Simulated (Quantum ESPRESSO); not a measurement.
# E(q) of MnPd from supercells, part 2 of 2

Aim: the energy of flat spin spirals of MnPd that close within a few cells.

Quantum ESPRESSO 7.5; LDA; plane waves with GBRV 1.5 LDA potentials, no spin-orbit coupling, flat spiral in a supercell.

So far, absolute magnetization (μB): step 2 (parallel moments, one cell) 4.41.

## Step 4: One turn in 3 cells along the input cell's a

Neighbouring cells are turned by 120° in the xy plane; the cell holds 6 atoms.

The input, pw.in:

```
&CONTROL
  calculation = 'scf'
  prefix = 'pwscf'
  outdir = './tmp'
  pseudo_dir = './pseudo'
  disk_io = 'nowf'
/
&SYSTEM
  ibrav = 0
  nat = 6
  ntyp = 6
  ecutwfc = 34
  ecutrho = 238
  nbnd = 118
  occupations = 'smearing'
  smearing = 'fd'
  degauss = 0.00734986
  noncolin = .true.
  starting_magnetization(1) = 0.2333
  angle1(1) = 90
  angle2(1) = 0
  starting_magnetization(2) = 0.2333
  angle1(2) = 90
  angle2(2) = 120
  starting_magnetization(3) = 0.2333
  angle1(3) = 90
  angle2(3) = -120
  starting_magnetization(4) = 0
  starting_magnetization(5) = 0
  starting_magnetization(6) = 0
/
&ELECTRONS
  conv_thr = 6d-08
  electron_maxstep = 150
  mixing_beta = 0.3
/
ATOMIC_SPECIES
Mn1    54.9380 mn_lda_v1.5.uspp.F.UPF
Mn2    54.9380 mn_lda_v1.5.uspp.F.UPF
Mn3    54.9380 mn_lda_v1.5.uspp.F.UPF
Pd1   106.4200 pd_lda_v1.4.uspp.F.UPF
Pd2   106.4200 pd_lda_v1.4.uspp.F.UPF
Pd3   106.4200 pd_lda_v1.4.uspp.F.UPF
CELL_PARAMETERS angstrom
   9.3303752400    0.0000000000    0.0000000000
   0.0000000000    3.1101250800    0.0000000000
   0.0000000000    0.0000000000    3.1101250800
ATOMIC_POSITIONS crystal
Mn1     0.0000000000    0.0000000000    0.0000000000
Mn2     0.3333333333    0.0000000000    0.0000000000
Mn3     0.6666666667    0.0000000000    0.0000000000
Pd1     0.1666666667    0.5000000000    0.5000000000
Pd2     0.5000000000    0.5000000000    0.5000000000
Pd3     0.8333333333    0.5000000000    0.5000000000
K_POINTS automatic
4 6 6 0 0 0
```

Command:

```
$ OMP_NUM_THREADS=1 mpirun -n 4 pw.x -nk 4 -in pw.in > pw.out
```

What it wrote:

```text
     [... lines left out ...]
Program PWSCF v.7.5 starts
     [... lines left out ...]
     number of atoms/cell      =            6
     [... lines left out ...]
     number of electrons       =        93.00
     number of Kohn-Sham states=          118
     kinetic-energy cutoff     =      34.0000  Ry
     charge density cutoff     =     238.0000  Ry
     scf convergence threshold =      6.0E-08
     [... lines left out ...]
     Noncollinear calculation without spin-orbit
     [... lines left out ...]
      2 Sym. Ops. (no inversion) found
     [... lines left out ...]
     number of k points=    84  Fermi-Dirac smearing, width (Ry)=  0.0073
     [... lines left out ...]
     iteration # 17     ecut=    34.00 Ry     beta= 0.30
     [... lines left out ...]
     atom number    1 relative position :    0.0000   0.0000   0.0000
     [... lines left out ...]
     magnetization :          3.810777    0.000063    0.000000
     [... lines left out ...]
     atom number    2 relative position :    0.3333   0.0000   0.0000
     [... lines left out ...]
     magnetization :         -1.905407    3.300249   -0.000000
     [... lines left out ...]
     atom number    3 relative position :    0.6667   0.0000   0.0000
     [... lines left out ...]
     magnetization :         -1.905432   -3.300190   -0.000000
     [... lines left out ...]
     atom number    4 relative position :    0.1667   0.1667   0.1667
     [... lines left out ...]
     magnetization :          0.079307    0.137372   -0.000000
     [... lines left out ...]
     atom number    5 relative position :    0.5000   0.1667   0.1667
     [... lines left out ...]
     magnetization :         -0.158621    0.000002   -0.000000
     [... lines left out ...]
     atom number    6 relative position :    0.8333   0.1667   0.1667
     [... lines left out ...]
     magnetization :          0.079305   -0.137362    0.000000
     [... lines left out ...]
     the Fermi energy is    16.1570 ev
!    total energy              =   -1229.91179124 Ry
     estimated scf accuracy    <       0.00000004 Ry
     smearing contrib. (-TS)   =      -0.01053275 Ry
     [... lines left out ...]
     total magnetization       =    -0.00     0.00     0.00 Bohr mag/cell
     absolute magnetization    =    12.58 Bohr mag/cell
     convergence has been achieved in  17 iterations
```

Run time: 5.9 min. Hardware: 4 MPI ranks of Arm Neoverse V2, shared host; peak memory 1.2 GiB; 24 min of CPU time.

Spin moment in the atom's sphere by atom:

```
atom  x (μB)  y (μB)  z (μB)  size
 Mn1    3.81    0.00    0.00  3.81
 Mn2   -1.91    3.30    0.00  3.81
 Mn3   -1.91   -3.30    0.00  3.81
 Pd4    0.08    0.14    0.00  0.16
 Pd5   -0.16    0.00    0.00  0.16
 Pd6    0.08   -0.14    0.00  0.16
```

Numbers from this step:

| Quantity | Value |
| --- | --- |
| smearing term TS | 0.1433 eV |
| magnetization | 0, 0, 0 μB |
| absolute magnetization | 12.58 μB |
| final state | non-collinear |

Valence density in the ac plane at fractional y = 0.000, with atoms of Mn within 0.2 Å of it. It is the smooth field of the valence electrons, not physical close to the nuclei.

Ten even steps from '_' (0 e/Å³) to '@' (16 e/Å³), each cell a mean:
```
@@--__________==@@%%..__________**@@**__________::%%
::______________::..____________..::..____________..
____________________________________________________
____________________________________________________
____________________________________________________
____________________________________________________
--..__________..==--____________::==::____________--
@@==__________++@@@@::________..%%@@##..________::@@
```
Columns run along a (9.3 Å), rows up along c (3.1 Å). Atoms in or near the plane, at fractional coordinates: Mn at (0.00, 0.00), Mn at (0.33, 0.00), Mn at (0.67, 0.00).

## Step 5: One turn in 4 cells along the input cell's a

Neighbouring cells are turned by 90° in the xy plane; the cell holds 8 atoms.

The input, pw.in:

```
&CONTROL
  calculation = 'scf'
  prefix = 'pwscf'
  outdir = './tmp'
  pseudo_dir = './pseudo'
  disk_io = 'nowf'
/
&SYSTEM
  ibrav = 0
  nat = 8
  ntyp = 8
  ecutwfc = 34
  ecutrho = 238
  nbnd = 154
  occupations = 'smearing'
  smearing = 'fd'
  degauss = 0.00734986
  noncolin = .true.
  starting_magnetization(1) = 0.2333
  angle1(1) = 90
  angle2(1) = 0
  starting_magnetization(2) = 0.2333
  angle1(2) = 90
  angle2(2) = 90
  starting_magnetization(3) = 0.2333
  angle1(3) = 90
  angle2(3) = 180
  starting_magnetization(4) = 0.2333
  angle1(4) = 90
  angle2(4) = -90
  starting_magnetization(5) = 0
  starting_magnetization(6) = 0
  starting_magnetization(7) = 0
  starting_magnetization(8) = 0
/
&ELECTRONS
  conv_thr = 8d-08
  electron_maxstep = 150
  mixing_beta = 0.3
/
ATOMIC_SPECIES
Mn1    54.9380 mn_lda_v1.5.uspp.F.UPF
Mn2    54.9380 mn_lda_v1.5.uspp.F.UPF
Mn3    54.9380 mn_lda_v1.5.uspp.F.UPF
Mn4    54.9380 mn_lda_v1.5.uspp.F.UPF
Pd1   106.4200 pd_lda_v1.4.uspp.F.UPF
Pd2   106.4200 pd_lda_v1.4.uspp.F.UPF
Pd3   106.4200 pd_lda_v1.4.uspp.F.UPF
Pd4   106.4200 pd_lda_v1.4.uspp.F.UPF
CELL_PARAMETERS angstrom
  12.4405003200    0.0000000000    0.0000000000
   0.0000000000    3.1101250800    0.0000000000
   0.0000000000    0.0000000000    3.1101250800
ATOMIC_POSITIONS crystal
Mn1     0.0000000000    0.0000000000    0.0000000000
Mn2     0.2500000000    0.0000000000    0.0000000000
Mn3     0.5000000000    0.0000000000    0.0000000000
Mn4     0.7500000000    0.0000000000    0.0000000000
Pd1     0.1250000000    0.5000000000    0.5000000000
Pd2     0.3750000000    0.5000000000    0.5000000000
Pd3     0.6250000000    0.5000000000    0.5000000000
Pd4     0.8750000000    0.5000000000    0.5000000000
K_POINTS automatic
3 6 6 0 0 0
```

What it wrote:

```text
     [... lines left out ...]
Program PWSCF v.7.5 starts
     [... lines left out ...]
     number of atoms/cell      =            8
     [... lines left out ...]
     number of electrons       =       124.00
     number of Kohn-Sham states=          154
     kinetic-energy cutoff     =      34.0000  Ry
     charge density cutoff     =     238.0000  Ry
     scf convergence threshold =      8.0E-08
     [... lines left out ...]
     Noncollinear calculation without spin-orbit
     [... lines left out ...]
      2 Sym. Ops. (no inversion) found
     [... lines left out ...]
     number of k points=    60  Fermi-Dirac smearing, width (Ry)=  0.0073
     [... lines left out ...]
     iteration # 21     ecut=    34.00 Ry     beta= 0.30
     [... lines left out ...]
     atom number    1 relative position :    0.0000   0.0000   0.0000
     [... lines left out ...]
     magnetization :          3.823725   -0.000033    0.000000
     [... lines left out ...]
     atom number    2 relative position :    0.2500   0.0000   0.0000
[...]
magnetization :          0.000181    3.823711   -0.000000
[...]
atom number    3 relative position :    0.5000   0.0000   0.0000
[...]
magnetization :         -3.823732   -0.000093   -0.000000
[...]
atom number    4 relative position :    0.7500   0.0000   0.0000
[...]
magnetization :          0.000131   -3.823738    0.000000
     [... lines left out ...]
     atom number    5 relative position :    0.1250   0.1250   0.1250
     [... lines left out ...]
     magnetization :          0.162198    0.162188   -0.000000
     [... lines left out ...]
     atom number    6 relative position :    0.3750   0.1250   0.1250
     [... lines left out ...]
     magnetization :         -0.162168    0.162176    0.000000
     [... lines left out ...]
     atom number    7 relative position :    0.6250   0.1250   0.1250
     [... lines left out ...]
     magnetization :         -0.162160   -0.162170   -0.000000
     [... lines left out ...]
     atom number    8 relative position :    0.8750   0.1250   0.1250
     [... lines left out ...]
     magnetization :          0.162191   -0.162184    0.000000
     [... lines left out ...]
     the Fermi energy is    16.1682 ev
!    total energy              =   -1639.88198535 Ry
     estimated scf accuracy    <       0.00000006 Ry
     smearing contrib. (-TS)   =      -0.01282822 Ry
     [... lines left out ...]
     total magnetization       =     0.00    -0.00     0.00 Bohr mag/cell
     absolute magnetization    =    17.08 Bohr mag/cell
     convergence has been achieved in  21 iterations
```

Elapsed: 10 min, on 4 MPI ranks; peak memory 1.6 GiB; 41 min of CPU time.

Read from the output:

* smearing term TS: 0.1745 eV
* magnetization: 0, 0, 0 μB
* absolute magnetization: 17.08 μB
* final state: non-collinear
* largest moment: 3.824 μB

## Step 6: An input with a fault

One input was spoiled on purpose, to see how the program answers.

The input, pw.in:

```
&CONTROL
  calculation = 'scf'
  prefix = 'pwscf'
  outdir = './tmp'
  pseudo_dir = './pseudo'
  disk_io = 'nowf'
/
&SYSTEM
  ibrav = 0
  nat = 2
  ntyp = 2
  ecutwfc = 34
  ecutrho = 238
  nbnd = 24
  occupations = 'smearing'
  smearing = 'fd'
  degauss = 0.29399458
  nspin = 2
  starting_magnetization(1) = 0.2333
  starting_magnetization(2) = 0
/
&ELECTRONS
  conv_thr = 2d-08
  electron_maxstep = 60
  mixing_beta = 0.3
/
ATOMIC_SPECIES
Mn     54.9380 mn_lda_v1.5.uspp.F.UPF
Pd    106.4200 pd_lda_v1.4.uspp.F.UPF
CELL_PARAMETERS angstrom
   3.1101250800    0.0000000000    0.0000000000
   0.0000000000    3.1101250800    0.0000000000
   0.0000000000    0.0000000000    3.1101250800
ATOMIC_POSITIONS crystal
Mn      0.0000000000    0.0000000000    0.0000000000
Pd      0.5000000000    0.5000000000    0.5000000000
K_POINTS automatic
6 6 6 0 0 0
```

What it wrote:

```text
[banner, memory and clock lines left out]
Program PWSCF v.7.5 starts

     Message from routine setup:
     using ibrav=0 with symmetry is DISCOURAGED, use correct ibrav instead

     bravais-lattice index     =            0
     lattice parameter (alat)  =       5.8773  a.u.
     unit-cell volume          =     203.0160 (a.u.)^3
     number of atoms/cell      =            2
     number of atomic types    =            2
     number of electrons       =        31.00
     number of Kohn-Sham states=           24
     kinetic-energy cutoff     =      34.0000  Ry
     charge density cutoff     =     238.0000  Ry
     scf convergence threshold =      2.0E-08
     mixing beta               =       0.3000
     number of iterations used =            8  plain     mixing
     Exchange-correlation=  SLA  PZ   NOGX NOGC
                           (   1   1   0   0   0   0   0)

     [... lines left out ...]
     PseudoPot. # 1 for Mn read from file:
     mn_lda_v1.5.uspp.F.UPF
     Pseudo is Ultrasoft + core correction, Zval = 15.0

     PseudoPot. # 2 for Pd read from file:
     pd_lda_v1.4.uspp.F.UPF
     Pseudo is Ultrasoft + core correction, Zval = 16.0

     atomic species   valence    mass     pseudopotential
     Mn               15.00    54.93800     Mn( 1.00)
     Pd               16.00   106.42000     Pd( 1.00)

     Starting magnetic structure
     atomic species   magnetization
     Mn              0.233
     Pd              0.000

     48 Sym. Ops., with inversion, found

   Cartesian axes

     site n.     atom                  positions (alat units)
         1        Mn     tau(   1) = (   0.0000000   0.0000000   0.0000000  )
         2        Pd     tau(   2) = (   0.5000000   0.5000000   0.5000000  )

     number of k points=    20  Fermi-Dirac smearing, width (Ry)=  0.2940

     Dense  grid:    12557 G-vectors     FFT dimensions: (  30,  30,  30)

     Smooth grid:     5449 G-vectors     FFT dimensions: (  24,  24,  24)

     Check: negative core charge=   -0.000022
     Generating pointlists ...
     new r_m :   0.3572 (alat units)  2.0996 (a.u.) for type    1
     new r_m :   0.3572 (alat units)  2.0996 (a.u.) for type    2

     Initial potential from superposition of free atoms

     starting charge      29.9999, renormalised to      31.0000

     negative rho (up, down):  3.897E-02 3.904E-02
     Starting wfcs are   25 randomized atomic wfcs

     Self-consistent Calculation

     iteration #  1     ecut=    34.00 Ry     beta= 0.30
     Davidson diagonalization with overlap
     ethr =  1.00E-02,  avg # of iterations =  3.4

     negative rho (up, down):  3.864E-02 3.870E-02

     total energy              =    -412.18409303 Ry
     estimated scf accuracy    <       4.22869539 Ry

     total magnetization       =     0.89 Bohr mag/cell
     absolute magnetization    =     0.89 Bohr mag/cell

     [... further iterations left out ...]

     iteration # 11     ecut=    34.00 Ry     beta= 0.30
     Davidson diagonalization with overlap
     ethr =  6.62E-11,  avg # of iterations =  4.1

     negative rho (up, down):  4.058E-02 4.058E-02

     Magnetic moment per site  (integrated on atomic sphere of radius R)
     atom   1 (R=0.357)  charge= 13.6756  magn= -0.0000
     atom   2 (R=0.357)  charge= 14.0039  magn= -0.0000

     End of self-consistent calculation

     [... lines left out ...]
     the Fermi energy is    17.7233 ev

!    total energy              =    -413.10198603 Ry
     estimated scf accuracy    <          5.9E-10 Ry
     smearing contrib. (-TS)   =      -4.80120614 Ry
     internal energy E=F+TS    =    -408.30077989 Ry

     The total energy is F=E-TS. E is the sum of the following terms:
     one-electron contribution =    -146.46849973 Ry
     hartree contribution      =      92.86698494 Ry
     xc contribution           =     -56.99897183 Ry
     ewald contribution        =    -297.70029327 Ry

     total magnetization       =    -0.00 Bohr mag/cell
     absolute magnetization    =     0.00 Bohr mag/cell

     convergence has been achieved in  11 iterations
```

It took 4 s on 4 MPI ranks; peak memory 0.25 GiB; 15 s of CPU time.

The run converged, but its input is faulty, so its numbers are not to be trusted.

The fault in the input: a smearing of electronvolts.

## Step 7: E(q)

Spirals:

```
q along the reciprocal vector  energy less that at q = 0 (meV a seeded atom)  largest site moment (μB)  typed angles kept  CPU time (s)
                            0                                              0                     3.853                yes         125.4
                         0.25                                          -11.9                     3.824                yes          2438
                       0.3333                                         -13.27                     3.811                yes          1418
                          0.5                                         -15.04                     3.797                yes         242.7
```

The energy less that at q = 0, self-consistent by path:

```
path (Å⁻¹)  energy less that at q = 0, self-consistent (meV a seeded atom)
     0.000                                                               0
     0.505                                                           -11.9
     0.673                                                           -13.3
     1.010                                                           -15.0
```

## Step 8: Summary of results

| Property | Result |
| --- | --- |
| lowest point | q = 0.5 along a*, -15.0 meV a seeded atom |
| highest point | q = 0, 0 meV a seeded atom |

In words: The state at q = 0.5 lies 15 meV a seeded atom under the parallel one, with neighbouring cells opposed. The moment changes by 1.5 % between the spirals. The cell of 4 repeats took 19 times the CPU time of the single cell, though its mesh is shorter in proportion. Here a and a* are vectors of the cell in the input, which need not be the conventional cell, and only this direction was probed. The mesh is coarse, so differences of some ten meV can be noise in a metal. Energies are free energies at an electronic temperature of 1160 K, which lowers moments and differences where the moments are itinerant. The cutoff lies under the 40 Ry that these files are usually run at.

[Logs and program files are shortened in this print: banners, set-up blocks, solver, clock and traceback lines can be left out without a mark of their own.]

[Logs are printed without paths, hosts, clocks, repeated set-up lines and the standing remarks that a program may print on its own settings, such as how far it seeks lower states.]

[Hosts, paths, dates, database ids (printed as entryN), source tags and the programs' standing remarks are cut or masked in the printed files.]

[Where a cell is said to come from a database of computed structures, the database is the Materials Project.]
